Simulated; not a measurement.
Consider NaTiS2 (P-3m1).

```yaml
crystal:
  lattice:
    - [-2.51545, 2.51545, 0.00000]
    - [2.51545, 0.00000, -2.51545]
    - [-3.88027, -3.88027, -3.88027]
  atoms:
    - { symbol: Na, position: [0.00000, 0.00000, 0.50000] }
    - { symbol: Ti, position: [0.00000, 0.00000, 0.00000] }
    - { symbol: S, position: [0.66667, 0.33333, 0.78894] }
    - { symbol: S, position: [0.33333, 0.66667, 0.21106] }
```

The cell and positions are those that the Materials Project relaxed with its own functionals (PBE, PBE+U or r2SCAN), kept fixed. The program's search for lower electronic states was switched off, so nothing shows that the state found is the lowest. PAW set soft_2, made with PBE.

A constrained-RPA run (non-magnetic LDA; Ti t2g, bands v1 to c2, 6×6×4 mesh, medium accuracy) builds 3 functions on bands 1.8 eV wide, with 1.0 electrons in the window. The bare on-site interaction is 13.1 eV and the bare J 0.44 eV.

Q: Estimate U, U′ and J.

On the Ti t2g shell, U = 2.40 eV (18 % of the bare value), U′ = 1.72 eV, J = 0.33 eV.

The parent state is non-magnetic and the interaction static (zero frequency); U depends on the window and the orbitals, so it belongs to this model alone.

Cost of the run (SCF and constrained RPA, LDA, NaTiS2, 4 atoms, k-mesh 12×12×4, cutoff 420 eV, screening k-mesh 6×6×4): 2.5 min of wall time on 4 threads of AMD EPYC 7R43 (Zen 3), shared host.

[Paths, hosts, dates, memory and timing lines, banners, echoed tables and standing remarks are left out of the program output.]

[Logs are printed without paths, hosts, clocks, repeated set-up lines and the standing remarks that a program may print on its own settings, such as how far it seeks lower states.]

[Runs of the session that timed out or met a known fault of the program may be left out.]

[Hosts, paths, dates, database ids (printed as entryN), source tags and the programs' standing remarks are cut or masked in the printed files.]
